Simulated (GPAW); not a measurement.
# Optical response of MgH2O2

Aim: the dielectric function of MgH2O2, and the optical constants that follow from it.

Main program and level: GPAW 26.7.0; DFT, RPBE, plane-wave PAW (GPAW data sets), scalar-relativistic, RPA, optical limit.

### 1. The starting structure

It takes space group C2/m (No. 12, monoclinic). Conventional cell: a = 5.452 Å, b = 3.148 Å, c = 4.779 Å, α = 90.00°, β = 90.00°, γ = 90.00°. Nearest to Mg lie 6 O at 2.10 Å. O has 1 H at 0.96 Å and 3 Mg at 2.10 Å nearest. Nearest to H lie 1 O at 0.96 Å. Farther neighbours and most contacts between anions are not listed.

### 2. Ground state

The self-consistent density comes first; it also tells whether there is a gap, which decides the occupations and the need for a Drude term.

This step: DFT, RPBE, plane-wave PAW (GPAW data sets), scalar-relativistic, ground state (GPAW 26.7.0).

The input, gs.py:

```python
from ase import Atoms
from ase.dft.bandgap import bandgap
from gpaw import GPAW, PW, FermiDirac

atoms = Atoms(['Mg', 'O', 'O', 'H', 'H'],
              cell=[[2.726247971100, -1.574000000000, 0.000000000000],
                    [2.726247971100, 1.574000000000, 0.000000000000],
                    [0.000000000000, 0.000000000000, 4.779000000000]],
              scaled_positions=[[0.000000000000, 0.000000000000, 0.000000000000],
                                [0.666700000000, 0.666700000000, 0.218700000000],
                                [0.333300000000, 0.333300000000, 0.781300000000],
                                [0.638400000000, 0.638400000000, 0.416100000000],
                                [0.361600000000, 0.361600000000, 0.583900000000]],
              pbc=[True, True, True])
atoms.calc = GPAW(mode=PW(400), xc='RPBE', kpts={'size': (8, 8, 5), 'gamma': True},
                  occupations=FermiDirac(0.05), maxiter=150, txt='gs.txt')
print('energy (eV)', atoms.get_potential_energy())
print('Fermi level (eV)', atoms.calc.get_fermi_level())
print('valence electrons', atoms.calc.get_number_of_electrons())
print('gap (eV)', bandgap(atoms.calc, output=None)[0])
print('direct gap (eV)', bandgap(atoms.calc, direct=True, output=None)[0])
atoms.calc.write('gs.gpw')
```

Started as:

```console
$ OMP_NUM_THREADS=1 python gs.py
```

Numbers of over 12 decimals in the logs are rounded to 6 here.

The log of the run:

```text
__  _  _
 | _ |_)|_||  |
 |__||  | ||/\| - 26.7.0

Versions:
  Python: 3.12.14
  ASE:    3.29.0
  Numpy:  2.5.5
  Scipy:  1.18.1
  Libxc:  7.0.0

Input parameters:
  mode=PW(ecut=400.0),
  kpts=MonkhorstPack(size=(8, 8, 5), gamma=True),
  maxiter=150,
  occupations=Occupations(name='fermi-dirac', width=0.05, fixmagmom=False),
  xc=XC(name='RPBE')

Diagonalizing LCAO Hamiltonian
Converting LCAO to pw mode

           O
            H
                H
                O

       Mg

Atoms  # Å, Bohr magnetons
|   | symbol |        x |         y |        z |    initial magnetic moments |
| 0 |     Mg | 0.000000 |  0.000000 | 0.000000 | ( 0.0000,  0.0000,  0.0000) |
| 1 |      O | 3.635179 | -0.000000 | 1.045167 | ( 0.0000,  0.0000,  0.0000) |
| 2 |      O | 1.817317 | -0.000000 | 3.733833 | ( 0.0000,  0.0000,  0.0000) |
| 3 |      H | 3.480873 | -0.000000 | 1.988542 | ( 0.0000,  0.0000,  0.0000) |
| 4 |      H | 1.971623 |  0.000000 | 2.790458 | ( 0.0000,  0.0000,  0.0000) |

Unit cell  # Å
| periodic |        x |         y |        z |  lengths |    angles |
|      yes | 2.726248 | -1.574000 | 0.000000 | 3.148000 | 90.000000 |
|      yes | 2.726248 |  1.574000 | 0.000000 | 3.148000 | 90.000000 |
|      yes | 0.000000 |  0.000000 | 4.779000 | 4.779000 | 60.000000 |

Number of symmetries: 4
Symmetry operations  # r_c * U_cc + t_c -> r_c
|   | kind |            matrix            |
| 0 |  E   |  1, 0, 0,  0, 1, 0,  0, 0, 1 |
| 1 |  σ   |  0, 1, 0,  1, 0, 0,  0, 0, 1 |
| 2 |  C2  |  0,-1, 0, -1, 0, 0,  0, 0,-1 |
| 3 |  i   | -1, 0, 0,  0,-1, 0,  0, 0,-1 |

BZ-sampling:
  Number of BZ points: 320
  Number of IBZ points: 93

  Monkhorst-Pack size: [8, 8, 5]
  Monkhorst-Pack shift: [0.0625, 0.0625, 0.0]

K-points  # in reciprocal-cell coordinates
|     |                                coordinates |     weight |
|   0 | (  0.00000000,   0.00000000,   0.00000000) | 0.00312500 |
|   1 | (  0.00000000,   0.00000000,   0.20000000) | 0.00625000 |
|   2 | (  0.00000000,   0.00000000,   0.40000000) | 0.00625000 |
|   3 | (  0.12500000,  -0.12500000,   0.00000000) | 0.00625000 |
|   4 | (  0.12500000,  -0.12500000,   0.20000000) | 0.01250000 |
|   5 | (  0.12500000,  -0.12500000,   0.40000000) | 0.01250000 |
|   6 | (  0.12500000,   0.00000000,  -0.40000000) | 0.01250000 |
|   7 | (  0.12500000,   0.00000000,  -0.20000000) | 0.01250000 |
|   8 | (  0.12500000,   0.00000000,   0.00000000) | 0.01250000 |
|   9 | (  0.12500000,   0.00000000,   0.20000000) | 0.01250000 |
| ... |                                            |            |
|  92 | (  0.50000000,   0.50000000,   0.40000000) | 0.00625000 |

Plane wave coefficients: 754
Cutoff: 400.0 eV

Spin-components: 1 (collinear spins)
Bands:           18
Projectors:      21
Spin-degeneracy: 2
Datatype:        complex128

Parallelization:
  kpt:    1
  domain: 1
  band:   1

Density:
  Valence electrons: 24.0
  Components: 1
  Grid points: [15 15 24]
  Charge: 0.0  # |e|

Potential:
  Grid points: [15 15 24]

species:
  Mg:
    name:    Magnesium
    id:
    Z:       12.0
    valence: 10
    core:    2
    charge:  0.0  # [|e|]
    compensation charges:
      type: gauss
      rc: 0.33  # [Å]
      lmax: 2
    cutoffs:
      filter: 1.86  # [Å]
      core: 0.54  # [Å]
    projectors
    | kind |    occ | energy [eV] | rcut [Å] |
    |   2s |  2.000 |     -80.012 |    1.090 |
    |   3s |  2.000 |      -4.684 |    1.090 |
    |   2p |  6.000 |     -46.607 |    1.085 |
    |   3p |  0.000 |      -1.360 |    1.085 |
    |    d |        |       0.000 |    1.037 |

    Using partial waves for Mg as LCAO basis

  O:
    name:    Oxygen
    id:
    Z:       8.0
    valence: 6
    core:    2
    charge:  0.0  # [|e|]
    compensation charges:
      type: gauss
      rc: 0.21  # [Å]
      lmax: 2
    cutoffs:
      filter: 1.17  # [Å]
      core: 0.83  # [Å]
    projectors
    | kind |    occ | energy [eV] | rcut [Å] |
    |   2s |  2.000 |     -24.041 |    0.688 |
    |   2p |  4.000 |      -8.984 |    0.598 |
    |    s |        |       3.170 |    0.688 |
    |    p |        |      18.228 |    0.598 |
    |    d |        |       0.000 |    0.619 |

    Using partial waves for O as LCAO basis

  H:
    name:    Hydrogen
    id:
    Z:       1.0
    valence: 1
    core:    0
    charge:  0.0  # [|e|]
    compensation charges:
      type: gauss
      rc: 0.15  # [Å]
      lmax: 2
    cutoffs:
      filter: 0.85  # [Å]
      core: 0.53  # [Å]
    projectors
    | kind |    occ | energy [eV] | rcut [Å] |
    |   1s |  1.000 |      -6.572 |    0.476 |
    |    s |        |      20.639 |    0.476 |
    |    p |        |       0.000 |    0.476 |

    Using partial waves for H as LCAO basis

Reference energy: -9563.931428  # eV

eigensolver:
  PPCG
  Converge bands: occupied
  niter=2

density mixing:
  MSR1-Mixer
  Pratt-step length: 0.05
  Maximum mixing coefficient: 0.75
  Old densities: 10
  SVD Regularization: 0.005
  Good broyden scale: 1.0
  Trust region scale: 1.0
  Backstep threshold: 4.0
  History deletion threshold: 6.0
  Fourier metric: weight=20.0, sigma=0.015

occupation numbers:
  Fermi-Dirac:
    width: 0.0500  # eV

poisson solver:
  ecut: 3200.0  # eV

xc functional:
  name: RPBE with 2 nearest neighbor stencil

convergence criteria:
- Maximum [total energy] change in last 3 cyles: 0.0005 eV / valence electron
- Maximum integral of absolute [dens]ity change: 0.0001 electrons / valence electron
- Maximum integral of absolute [eigenst]ate change: 4e-08 eV^2 / valence electron
maximum number of iterations: 150

SCF iterations
|iter     |      energy | eigst |  dens |
|iter:   1||  -24.514088 | +0.50 |       |
|iter:   2||  -23.952867 | -1.43 | -0.88 |
|iter:   3||  -22.298047 | -0.69 | -0.93 |
|iter:   4||  -22.316244 | -2.11 | -1.47 |
|iter:   5||  -22.325296 | -2.24 | -1.82 |
|iter:   6||  -22.325764c| -4.51 | -2.86 |
|iter:   7||  -22.325890c| -5.23 | -3.21 |
|iter:   8||  -22.325892c| -6.37 | -4.19c|
|iter:   9||  -22.325892c| -7.35 | -4.76c|
|iter:  10||  -22.325892c| -8.07c| -5.46c|

Converged in 10 steps
SCF loop duration: 15.934 s (1.593 s/step)
Energy contributions relative to reference atoms: (reference = -9563.931428)

Energy contributions:
  Kinetic:          13.602538
  Coulomb:          -9.599295
  Zero:             -0.200119
  External:          0.000000
  Xc:              -26.129017
  Entropy:          -0.000000
  Spinorbit:         0.000000
  ----------------------------
  Free energy:     -22.325892
  Extrapolated:    -22.325892

dipole moment: (-7.775420, -0.000000, -6.814995)  # |e|*Ang

Fermi level: 2.553
Eigenvalues  # (at kpt = [0.000, 0.000, 0.000])
| band index |      eig [eV] | occ [0-2] |
|          0 |       -70.644 |     2.000 |
|        ... |               |           |
|          4 |       -17.061 |     2.000 |
|          5 |       -15.965 |     2.000 |
|          6 |        -5.325 |     2.000 |
|          7 |        -1.908 |     2.000 |
|          8 |         0.894 |     2.000 |
|          9 |         0.959 |     2.000 |
|         10 |         1.546 |     2.000 |
|         11 |         1.570 |     2.000 |
|         12 |         5.999 |     0.000 |
|         13 |        10.308 |     0.000 |
|         14 |        14.100 |     0.000 |
|         15 |        16.557 |     0.000 |
|         16 |        18.784 |     0.000 |
|         17 |        18.856 |     0.000 |

Gap: 4.429 eV
Transition (v -> c):
  (s=0, k=0, n=11, [0.00, 0.00, 0.00]) -> (s=0, k=0, n=12, [0.00, 0.00, 0.00])
No difference between direct/indirect transitions

--- standard output ---
energy (eV) -22.325892
Fermi level (eV) 2.553284
valence electrons 24.0
gap (eV) 4.429258
direct gap (eV) 4.429258
```

Run time: 18 s. Hardware: 1 thread of Arm Neoverse V2, shared host; peak memory 0.18 GiB.

This step gave:

```
energy                 : -22.33 eV
Fermi energy           : 2.553 eV
gap on the k-mesh      : 4.429 eV
direct gap on the mesh : 4.429 eV
electrons              : 24
```

There is a gap, 4.43 eV on this mesh (points off the mesh can give less), so no carriers' term is needed.

### 3. Bands for the response

The response needs many more empty bands than the density does.

This step: DFT, RPBE, plane-wave PAW (GPAW data sets), scalar-relativistic, bands at fixed density (GPAW 26.7.0).

The input, nscf.py:

```python
from ase.dft.bandgap import bandgap
from gpaw import GPAW, FermiDirac

calc = GPAW('gs.gpw').fixed_density(kpts={'size': (10, 10, 6), 'gamma': True}, nbands=35, convergence={'bands': 29},
                                    occupations=FermiDirac(0.001), txt='nscf.txt')
print('gap (eV)', bandgap(calc, output=None)[0])
print('direct gap (eV)', bandgap(calc, direct=True, output=None)[0])
print('top band over the Fermi level (eV)', min(calc.get_eigenvalues(kpt=k)[28] for k in range(len(calc.get_ibz_k_points()))) - calc.get_fermi_level())
calc.write('full.gpw', mode='all')
```

Started as:

```console
$ OMP_NUM_THREADS=1 python nscf.py
```

The log of the run:

```text
Diagonalizing LCAO Hamiltonian
Converting LCAO to pw mode
convergence criteria:
- Maximum integral of absolute [eigenst]ate change: 4e-08 eV^2 / valence electron
maximum number of iterations: 150

SCF iterations
|iter     |      energy | eigst |  dens |
|iter:   1||             | +2.82 |       |
|iter:   2||             | +1.63 |       |
|iter:   3||             | +0.22 |       |
|iter:   4||             | -1.06 |       |
|iter:   5||             | -2.06 |       |
|iter:   6||             | -2.92 |       |
|iter:   7||             | -3.88 |       |
|iter:   8||             | -4.99 |       |
|iter:   9||             | -6.14 |       |
|iter:  10||             | -6.91 |       |
|iter:  11||             | -7.53c|       |
SCF steps: 11
  __  _  _
 | _ |_)|_||  |
 |__||  | ||/\| - 26.7.0

Versions:
  Python: 3.12.14
  ASE:    3.29.0
  Numpy:  2.5.5
  Scipy:  1.18.1
  Libxc:  7.0.0

Input parameters:
  mode=PW(ecut=400.0),
  convergence={'bands': 29},
  gpts=array([15, 15, 24]),
  kpts=MonkhorstPack(size=(10, 10, 6), gamma=True),
  maxiter=150,
  nbands=35,
  occupations=Occupations(name='fermi-dirac', width=0.001, fixmagmom=False),
  parallel={},
  xc=XC(name='RPBE')

--- standard output ---
gap (eV) 4.429258
direct gap (eV) 4.429258
top band over the Fermi level (eV) 25.157523
```

Run time: 64 s. Hardware: 1 thread; peak memory 0.26 GiB.

(Continued in part 2 of 2.)

[Machine, clock and banner lines and Python warnings are left out of the logs.]

[Logs are printed without paths, hosts, clocks, repeated set-up lines and the standing remarks that a program may print on its own settings, such as how far it seeks lower states.]

[Hosts, paths, dates, database ids (printed as entryN), source tags and the programs' standing remarks are cut or masked in the printed files.]
